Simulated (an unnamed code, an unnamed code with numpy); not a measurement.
# InSe: photoexcited carriers and the lattice, part 2 of 2

Aim: how do the phonons, stress and gap of InSe respond when electrons are lifted over the gap? The cell was relaxed beforehand at this level; its volume lies 1.1 % under that of the starting entry.

unnamed code; DFT PBEsol, scalar-relativistic, plane waves, PAW.

So far, gap on the ground-state mesh (eV): step 2 (tighter thresholds) 0.692; step 3 (self-consistent run, excited electrons 0 e/cell) 0.733.

### Step 4. Phonons, excited electrons 0 e/cell

Small displacements give forces, and their differences give the force constants; the supercell sets the range that they can have.

Input file input.yaml:

```yaml
crystal:
  lattice:
    - [5.8745998112, -2.0553094317, -0.0053857852]
    - [5.8745998112, 2.0553094317, -0.0053857852]
    - [-1.605094838, 0.0, 4.2720322025]
  atoms:
    - { symbol: In, position: [0.8858004622, 0.8858004622, 0.029062343] }
    - { symbol: In, position: [0.1141995378, 0.1141995378, 0.970937657] }
    - { symbol: Se, position: [0.6547072593, 0.6547072593, 0.6374291202] }
    - { symbol: Se, position: [0.3452927407, 0.3452927407, 0.3625708798] }
kpoints:
  mp_grid: { grid: [10, 10, 8] }
hamiltonian:
  xc: pbesol
scf:
  occupations: { method: fermi_dirac, width: 0.026 }
  n_extra_bands: 10
output:
  eigenvalues: true
phonons:
  method: fd
  supercell: [1, 1, 1]
```

Command:

```sh
$ dft run input.yaml --threads 4 --pin off --max-ram 8192MiB --backend cpu --events-out ev --progress --plain --runs-dir out
```

Numbers of over 12 decimals in the logs are rounded to 6 here.

Log:

```text
[...]
Crystal: 4 atoms, lattice volume = 103.127 Å³
Basis set: ecut = 420 eV, 2029 PW (Γ), exchange–correlation on 90×90×64 points (8 copies of the dense FFT grid, shifted against one another)
Bands: 39, of which v1, the nominal top of the filled ones, is band 29 counted from 1 (28 counted from 0)
Symmetry: 4 space group operations
k-points: 227 of 800
[...]
SCF iter   1: F=—  HF=-21901.123265 eV  |F-HF|=—  |Δ(HF+E_count)|=         —  Δρ=3.63e-3  dr2=2.08e-2  ethr=1.77e-3  ⟨swp⟩=6.6  Hψ=37365  notcnv=0  defer=128
[...]
SCF iter   9: F=-21901.113736 eV  HF=-21901.113736 eV  |F-HF|=1.82e-11  |Δ(HF+E_count)|=  5.53e-10  Δρ=1.66e-7  dr2=3.57e-11  ethr=1.00e-12  ⟨swp⟩=10.3  Hψ=43488  notcnv=0
SCF 1 converged in 9 iterations: F = -21901.113736 eV  dr2 = 3.57e-11
[...]
Symmetry: 2 space group operations
k-points: 227 of 800 (time reversal used)
[...]
SCF iter   7: F=-21901.113706 eV  HF=-21901.113706 eV  |F-HF|=1.09e-11  |Δ(HF+E_count)|=  2.55e-11  Δρ=6.00e-8  dr2=4.59e-12  ethr=1.00e-12  ⟨swp⟩=5.0  Hψ=34163  notcnv=0
SCF 2 converged in 7 iterations: F = -21901.113706 eV  dr2 = 4.59e-12
[...]
SCF iter   4: F=-21901.113707 eV  HF=-21901.113707 eV  |F-HF|=0.00e0  |Δ(HF+E_count)|=  7.28e-12  Δρ=3.20e-8  dr2=1.93e-12  ethr=1.00e-12  ⟨swp⟩=5.0  Hψ=35868  notcnv=0
SCF 3 converged in 4 iterations: F = -21901.113707 eV  dr2 = 1.93e-12
[...]
Symmetry: 1 space group operations
k-points: 404 of 800 (time reversal used)
[...]
SCF iter   7: F=-21901.113725 eV  HF=-21901.113725 eV  |F-HF|=3.64e-12  |Δ(HF+E_count)|=  2.55e-11  Δρ=5.87e-8  dr2=4.30e-12  ethr=1.00e-12  ⟨swp⟩=5.2  Hψ=59455  notcnv=0
SCF 4 converged in 7 iterations: F = -21901.113725 eV  dr2 = 4.30e-12
[...]
SCF iter   4: F=-21901.113724 eV  HF=-21901.113724 eV  |F-HF|=3.64e-12  |Δ(HF+E_count)|=  1.09e-11  Δρ=2.75e-8  dr2=1.43e-12  ethr=1.00e-12  ⟨swp⟩=5.0  Hψ=62725  notcnv=0
SCF 5 converged in 4 iterations: F = -21901.113724 eV  dr2 = 1.43e-12
[...]
SCF iter   7: F=-21901.113718 eV  HF=-21901.113718 eV  |F-HF|=0.00e0  |Δ(HF+E_count)|=  3.64e-12  Δρ=6.45e-8  dr2=4.10e-12  ethr=1.00e-12  ⟨swp⟩=5.0  Hψ=38148  notcnv=0
SCF 6 converged in 7 iterations: F = -21901.113718 eV  dr2 = 4.10e-12
[...]
SCF iter   4: F=-21901.113724 eV  HF=-21901.113724 eV  |F-HF|=3.64e-12  |Δ(HF+E_count)|=  7.28e-12  Δρ=3.18e-8  dr2=1.54e-12  ethr=1.00e-12  ⟨swp⟩=5.0  Hψ=35714  notcnv=0
SCF 7 converged in 4 iterations: F = -21901.113724 eV  dr2 = 1.54e-12
[...]
SCF iter   7: F=-21901.113719 eV  HF=-21901.113719 eV  |F-HF|=0.00e0  |Δ(HF+E_count)|=  7.28e-12  Δρ=7.09e-8  dr2=5.12e-12  ethr=1.00e-12  ⟨swp⟩=5.7  Hψ=64658  notcnv=0
SCF 8 converged in 7 iterations: F = -21901.113719 eV  dr2 = 5.12e-12
[...]
SCF iter   4: F=-21901.113720 eV  HF=-21901.113720 eV  |F-HF|=3.64e-12  |Δ(HF+E_count)|=  3.64e-12  Δρ=3.53e-8  dr2=1.70e-12  ethr=1.00e-12  ⟨swp⟩=5.0  Hψ=63452  notcnv=0
SCF 9 converged in 4 iterations: F = -21901.113720 eV  dr2 = 1.70e-12
SCF converged after 9 iterations
Free energy (F): -21901.113736 eV
[...]
Internal energy: -21901.113736 eV  (E = F + TS)
E sigma→0 (E₀):  -21901.113736 eV
Fermi energy:    8.909958 eV
[...]
--- Forces (eV/Å), atoms counted from 1 ---
  atom   1  In     0.00028441     0.00000000    -0.00019072
  atom   2  In    -0.00028441    -0.00000000     0.00019072
  atom   3  Se     0.00121534     0.00000000     0.00038742
  atom   4  Se    -0.00121534    -0.00000000    -0.00038742
  max |Σ_I F_I| component: 0.00e0 eV/Å
--- Band table (eV; the first three rows and the last of 227) ---
  k-point 0: bands = [... 25 lower, 5.8813, 6.1546, 6.6637, 7.0144, 11.1451, 11.8956, 12.3978, 13.4996, ... 6 higher]
  k-point 1: bands = [... 25 lower, 6.2057, 6.2267, 7.0715, 7.1409, 10.9447, 11.2875, 12.6376, 13.0807, ... 6 higher]
  k-point 2: bands = [... 25 lower, 6.3515, 6.8893, 7.1914, 7.8773, 10.3010, 10.4846, 12.4277, 12.9783, ... 6 higher]
  k-point 226: bands = [... 25 lower, 6.8998, 6.9330, 7.3098, 8.1238, 10.5164, 11.4785, 11.6179, 12.4332, ... 6 higher]
--- Phonons: 8 displaced members + reference (amplitude 0.0025 Å, Σ member SCF iterations 44) ---
  symmetry images taken by strict's conditions (phonons.symmetry_images: auto; settled by no image being taken that strict refuses)
  ASR residual: 3.523e-4 → 0.000e0 eV/Å²; symmetrization residual: 8.232e-5 eV/Å²
  largest component of a force at the reference: 1.2e-3 eV/Å
  ASR residual per site (eV/Å²): 2.06e-4 2.06e-4 3.52e-4 3.52e-4
  Γ frequencies (cm⁻¹): 0.00 0.00 0.00 51.94 60.36 134.76 136.29 141.56 163.24 163.37 164.48 212.21
  density of states and harmonic sums: on the 16×16×15 q-mesh, interpolated from the force constants of a 1×1×1 supercell (no non-analytic term)
  largest difference from the sums on the solved wave vectors: F 6.58e-1 eV, S 8.90e-4 and C_V 2.32e-4 eV/K
  zero-point energy: 0.083130 eV/cell   skipped modes (ω ≤ 0): 357, of them read as no rigid motion or as one in doubt: 354 (3.023e-1 modes/cell left out, lowest -41.26 cm⁻¹)   left out of the sums: 2.53e-2 of the cell's modes: C_V's classical limit lies that fraction below 3 k_B per atom; for a crystal, a wire or a layer, F and S can be off by more, and a phonons.interpolated_qmesh denser along its periods is the remedy for the sampling
```

The job ended after 3.5 min (4 threads of Arm Neoverse V1, shared host; peak memory 1.6 GiB).

Numbers from this step:

* point group: 2/m

### Step 5. Self-consistent run, excited carriers

input.yaml: that of step 4 with these lines changed.

```diff
@@ -15,8 +15,8 @@
 scf:
-  occupations: { method: fermi_dirac, width: 0.026 }
+  occupations: { method: fermi_dirac, width: 0.026, conduction_electrons: 0.04 }
   n_extra_bands: 10
 output:
+  forces: true
+  stress: true
   eigenvalues: true
-phonons:
-  method: fd
-  supercell: [1, 1, 1]
+  populations: true
```

Log:

```text
[...]
Crystal: 4 atoms, lattice volume = 103.127 Å³
Basis set: ecut = 420 eV, 2029 PW (Γ), exchange–correlation on 90×90×64 points (8 copies of the dense FFT grid, shifted against one another)
Bands: 40, of which v1, the nominal top of the filled ones, is band 29 counted from 1 (28 counted from 0)
Symmetry: 4 space group operations
[...]
k-points: 227 of 800
[...]
k-point 2: bands = [... 25 lower, 6.3491, 6.8841, 7.1888, 7.8718, 10.3007, 10.4824, 12.4258, 12.9767, ... 7 higher]
  k-point 226: bands = [... 25 lower, 6.8975, 6.9303, 7.3075, 8.1164, 10.5153, 11.4791, 11.6155, 12.4310, ... 7 higher]
--- Löwdin populations: 4 sites ---
  site symbol       q [e]
     0     In     12.7670
     1     In     12.7670
     2     Se     16.1825
     3     Se     16.1825
  spilling = 0.001742 (of n_electrons = 58.000000)
[key lines of the parts left out:]
SCF converged after 10 iterations
Free energy (F): -21901.073089 eV
Fermi energy:    8.893954 (holes 8.295713, electrons 9.492195) eV
P = ⅓ Tr σ = 0.0999 GPa (0.999 kbar)
```

It took 20 s on 4 threads; peak memory 0.9 GiB; 79 s of CPU time.

### Step 6. Phonons, excited electrons 0.04 e/cell

input.yaml: that of step 5 with these lines changed.

```diff
@@ -18,5 +18,5 @@
 output:
-  forces: true
-  stress: true
   eigenvalues: true
-  populations: true
+phonons:
+  method: fd
+  supercell: [1, 1, 1]
```

Log:

```text
[...]
Crystal: 4 atoms, lattice volume = 103.127 Å³
Basis set: ecut = 420 eV, 2029 PW (Γ), exchange–correlation on 90×90×64 points (8 copies of the dense FFT grid, shifted against one another)
Bands: 40, of which v1, the nominal top of the filled ones, is band 29 counted from 1 (28 counted from 0)
Symmetry: 4 space group operations
k-points: 227 of 800
[...]
k-point 2: bands = [... 25 lower, 6.3490, 6.8841, 7.1888, 7.8717, 10.3006, 10.4824, 12.4258, 12.9766, ... 7 higher]
  k-point 226: bands = [... 25 lower, 6.8975, 6.9302, 7.3075, 8.1164, 10.5153, 11.4791, 11.6155, 12.4311, ... 7 higher]
[...]
ASR residual: 1.583e-4 → 0.000e0 eV/Å²; symmetrization residual: 6.907e-5 eV/Å²
  largest component of a force at the reference: 4.9e-2 eV/Å
  ASR residual per site (eV/Å²): 1.58e-4 1.58e-4 1.58e-4 1.58e-4
[...]
[key lines of the parts left out:]
SCF converged after 14 iterations
Free energy (F): -21901.073089 eV
Fermi energy:    8.893936 (holes 8.295703, electrons 9.492169) eV
```

Run time: 4 min. Hardware: 4 threads; peak memory 1.6 GiB; 16 min of CPU time.

### Step 7. Self-consistent run, excited carriers

input.yaml: that of step 6 with these lines changed.

```diff
@@ -15,8 +15,8 @@
 scf:
-  occupations: { method: fermi_dirac, width: 0.026, conduction_electrons: 0.04 }
+  occupations: { method: fermi_dirac, width: 0.026, conduction_electrons: 0.16 }
   n_extra_bands: 10
 output:
+  forces: true
+  stress: true
   eigenvalues: true
-phonons:
-  method: fd
-  supercell: [1, 1, 1]
+  populations: true
```

Log:

```text
[...]
Crystal: 4 atoms, lattice volume = 103.127 Å³
Basis set: ecut = 420 eV, 2029 PW (Γ), exchange–correlation on 90×90×64 points (8 copies of the dense FFT grid, shifted against one another)
Bands: 40, of which v1, the nominal top of the filled ones, is band 29 counted from 1 (28 counted from 0)
Symmetry: 4 space group operations
[...]
k-points: 227 of 800
[...]
k-point 2: bands = [... 25 lower, 6.3394, 6.8686, 7.1785, 7.8562, 10.3004, 10.4736, 12.4227, 12.9714, ... 7 higher]
  k-point 226: bands = [... 25 lower, 6.8881, 6.9194, 7.2992, 8.0966, 10.5095, 11.4801, 11.6113, 12.4271, ... 7 higher]
--- Löwdin populations: 4 sites ---
  site symbol       q [e]
     0     In     12.7797
     1     In     12.7797
     2     Se     16.1688
     3     Se     16.1688
  spilling = 0.001774 (of n_electrons = 58.000000)
[key lines of the parts left out:]
SCF converged after 10 iterations
Free energy (F): -21900.901369 eV
Fermi energy:    8.908226 (holes 8.100050, electrons 9.716402) eV
P = ⅓ Tr σ = 0.4826 GPa (4.826 kbar)
```

Run time: 21 s. Hardware: 4 threads; peak memory 0.89 GiB.

Forces of up to 0.22 eV/Å remain, so this geometry is not at rest at this level.

### Step 8. Phonons, excited electrons 0.16 e/cell

input.yaml: that of step 7 with these lines changed.

```diff
@@ -18,5 +18,5 @@
 output:
-  forces: true
-  stress: true
   eigenvalues: true
-  populations: true
+phonons:
+  method: fd
+  supercell: [1, 1, 1]
```

Log:

```text
[...]
Crystal: 4 atoms, lattice volume = 103.127 Å³
Basis set: ecut = 420 eV, 2029 PW (Γ), exchange–correlation on 90×90×64 points (8 copies of the dense FFT grid, shifted against one another)
Bands: 40, of which v1, the nominal top of the filled ones, is band 29 counted from 1 (28 counted from 0)
Symmetry: 4 space group operations
k-points: 227 of 800
[...]
k-point 2: bands = [... 25 lower, 6.3394, 6.8686, 7.1785, 7.8562, 10.3003, 10.4736, 12.4227, 12.9713, ... 7 higher]
  k-point 226: bands = [... 25 lower, 6.8881, 6.9194, 7.2992, 8.0965, 10.5095, 11.4801, 11.6113, 12.4271, ... 7 higher]
[...]
ASR residual: 1.530e-4 → 0.000e0 eV/Å²; symmetrization residual: 7.102e-5 eV/Å²
  largest component of a force at the reference: 1.6e-1 eV/Å
  ASR residual per site (eV/Å²): 1.53e-4 1.53e-4 1.39e-4 1.39e-4
[...]
[key lines of the parts left out:]
SCF converged after 14 iterations
Free energy (F): -21900.901369 eV
Fermi energy:    8.908208 (holes 8.100039, electrons 9.716378) eV
```

The job ended after 4 min (4 threads; peak memory 1.6 GiB).

### Step 9. Self-consistent run, excited carriers

input.yaml: that of step 8 with these lines changed.

```diff
@@ -15,8 +15,8 @@
 scf:
-  occupations: { method: fermi_dirac, width: 0.026, conduction_electrons: 0.16 }
+  occupations: { method: fermi_dirac, width: 0.026, conduction_electrons: 0.4 }
   n_extra_bands: 10
 output:
+  forces: true
+  stress: true
   eigenvalues: true
-phonons:
-  method: fd
-  supercell: [1, 1, 1]
+  populations: true
```

Log:

```text
[...]
Crystal: 4 atoms, lattice volume = 103.127 Å³
Basis set: ecut = 420 eV, 2029 PW (Γ), exchange–correlation on 90×90×64 points (8 copies of the dense FFT grid, shifted against one another)
Bands: 40, of which v1, the nominal top of the filled ones, is band 29 counted from 1 (28 counted from 0)
Symmetry: 4 space group operations
[...]
k-points: 227 of 800
[...]
k-point 2: bands = [... 25 lower, 6.3185, 6.8424, 7.1545, 7.8271, 10.2982, 10.4572, 12.4221, 12.9627, ... 7 higher]
  k-point 226: bands = [... 25 lower, 6.8672, 6.8948, 7.2787, 8.0645, 10.4955, 11.4796, 11.6085, 12.4234, ... 7 higher]
--- Löwdin populations: 4 sites ---
  site symbol       q [e]
     0     In     12.8053
     1     In     12.8053
     2     Se     16.1412
     3     Se     16.1412
  spilling = 0.001846 (of n_electrons = 58.000000)
[key lines of the parts left out:]
SCF converged after 10 iterations
Free energy (F): -21900.457015 eV
Fermi energy:    8.891496 (holes 7.863580, electrons 9.919413) eV
P = ⅓ Tr σ = 1.4211 GPa (14.211 kbar)
```

The job ended after 20 s (4 threads; peak memory 0.9 GiB).

### Step 10. Phonons, excited electrons 0.4 e/cell

input.yaml: that of step 9 with these lines changed.

```diff
@@ -18,5 +18,5 @@
 output:
-  forces: true
-  stress: true
   eigenvalues: true
-  populations: true
+phonons:
+  method: fd
+  supercell: [1, 1, 1]
```

Log:

```text
[...]
Crystal: 4 atoms, lattice volume = 103.127 Å³
Basis set: ecut = 420 eV, 2029 PW (Γ), exchange–correlation on 90×90×64 points (8 copies of the dense FFT grid, shifted against one another)
Bands: 40, of which v1, the nominal top of the filled ones, is band 29 counted from 1 (28 counted from 0)
Symmetry: 4 space group operations
k-points: 227 of 800
[...]
k-point 2: bands = [... 25 lower, 6.3185, 6.8424, 7.1544, 7.8271, 10.2982, 10.4572, 12.4221, 12.9627, ... 7 higher]
  k-point 226: bands = [... 25 lower, 6.8671, 6.8948, 7.2787, 8.0645, 10.4955, 11.4795, 11.6085, 12.4234, ... 7 higher]
[...]
ASR residual: 1.774e-4 → 0.000e0 eV/Å²; symmetrization residual: 5.029e-5 eV/Å²
  largest component of a force at the reference: 3.7e-1 eV/Å
  ASR residual per site (eV/Å²): 1.36e-4 1.36e-4 1.77e-4 1.77e-4
[...]
[key lines of the parts left out:]
SCF converged after 13 iterations
Free energy (F): -21900.457015 eV
Fermi energy:    8.891478 (holes 7.863566, electrons 9.919390) eV
```

The job ended after 4.1 min (4 threads; peak memory 1.6 GiB).

### Step 11. The series

This step: DFT PBEsol, scalar-relativistic, plane waves, PAW (unnamed code with numpy post-processing).

At the cell of the ground state; adiabatic phonons, no LO-TO term. Series, by row:

```tsv
x electrons a cell held in the conduction bands (e/cell)	carriers (cm^-3)	pressure change (GPa)	gap between the band sets (eV)	Fermi level - valence top (eV)	largest force component (eV/Å)	highest Γ mode (cm⁻¹)	lowest optical Γ mode (cm⁻¹)	lowest mode off Γ (cm⁻¹)
0	0	-0.001	0.7329	-	0.0012	212.2	51.9	-
0.04	3.88e20	0.1	0.7397	-	0.0494	210.6	42.6	-
0.16	1.55e21	0.482	0.758	-	0.1609	205.8	33.8	-
0.4	3.88e21	1.421	0.7871	-	0.3693	197.3	19.6	-
```

Frequency against x electrons a cell held in the conduction bands:

```tsv
x electrons a cell held in the conduction bands (e/cell)	highest Γ mode (cm⁻¹)	lowest optical Γ mode (cm⁻¹)
0.000	212	51.9
0.040	211	42.6
0.160	206	33.8
0.400	197	19.6
```

### Step 12. Summary of results

```json
{
 "x electrons a cell held in the conduction bands (e/cell), first and last": "0 and 0.4",
 "carriers (cm^-3), first and last": "0 and 3.88e21",
 "pressure change (GPa), first and last": "-0.001 and 1.421",
 "gap between the band sets (eV), first and last": "0.7329 and 0.7871",
 "largest force component (eV/Å), first and last": "0.0012 and 0.3693",
 "highest Γ mode (cm⁻¹), first and last": "212.2 and 197.3",
 "lowest optical Γ mode (cm⁻¹), first and last": "51.9 and 19.6"
}
```

What this shows: With 0.4 excited electrons a cell the highest zone-centre frequency falls by 7.0 %. The highest zone-centre frequency goes from 212 to 197 cm⁻¹ at the last point. At the last point the carriers raise the mean pressure on the clamped cell by 1.4 GPa. Frequencies are ranked by size, not followed by pattern, so where modes cross a single mode can soften far more than these figures show. In the members of the series only the zone centre was solved for the phonons. The ions stay at their ground-state places. The gap column is the Kohn–Sham value and leaves out the change in screened exchange among the carriers. Electrons and holes keep separate Fermi levels, as after a light pulse and before recombination. Spin–orbit coupling is left out, which can shift and split bands of the heavier elements.

[Launcher and loader lines and one remark on files are left out of these logs.]

[Logs are printed without paths, hosts, clocks, repeated set-up lines and the standing remarks that a program may print on its own settings, such as how far it seeks lower states.]

[Hosts, paths, dates, database ids (printed as entryN), source tags and the programs' standing remarks are cut or masked in the printed files.]
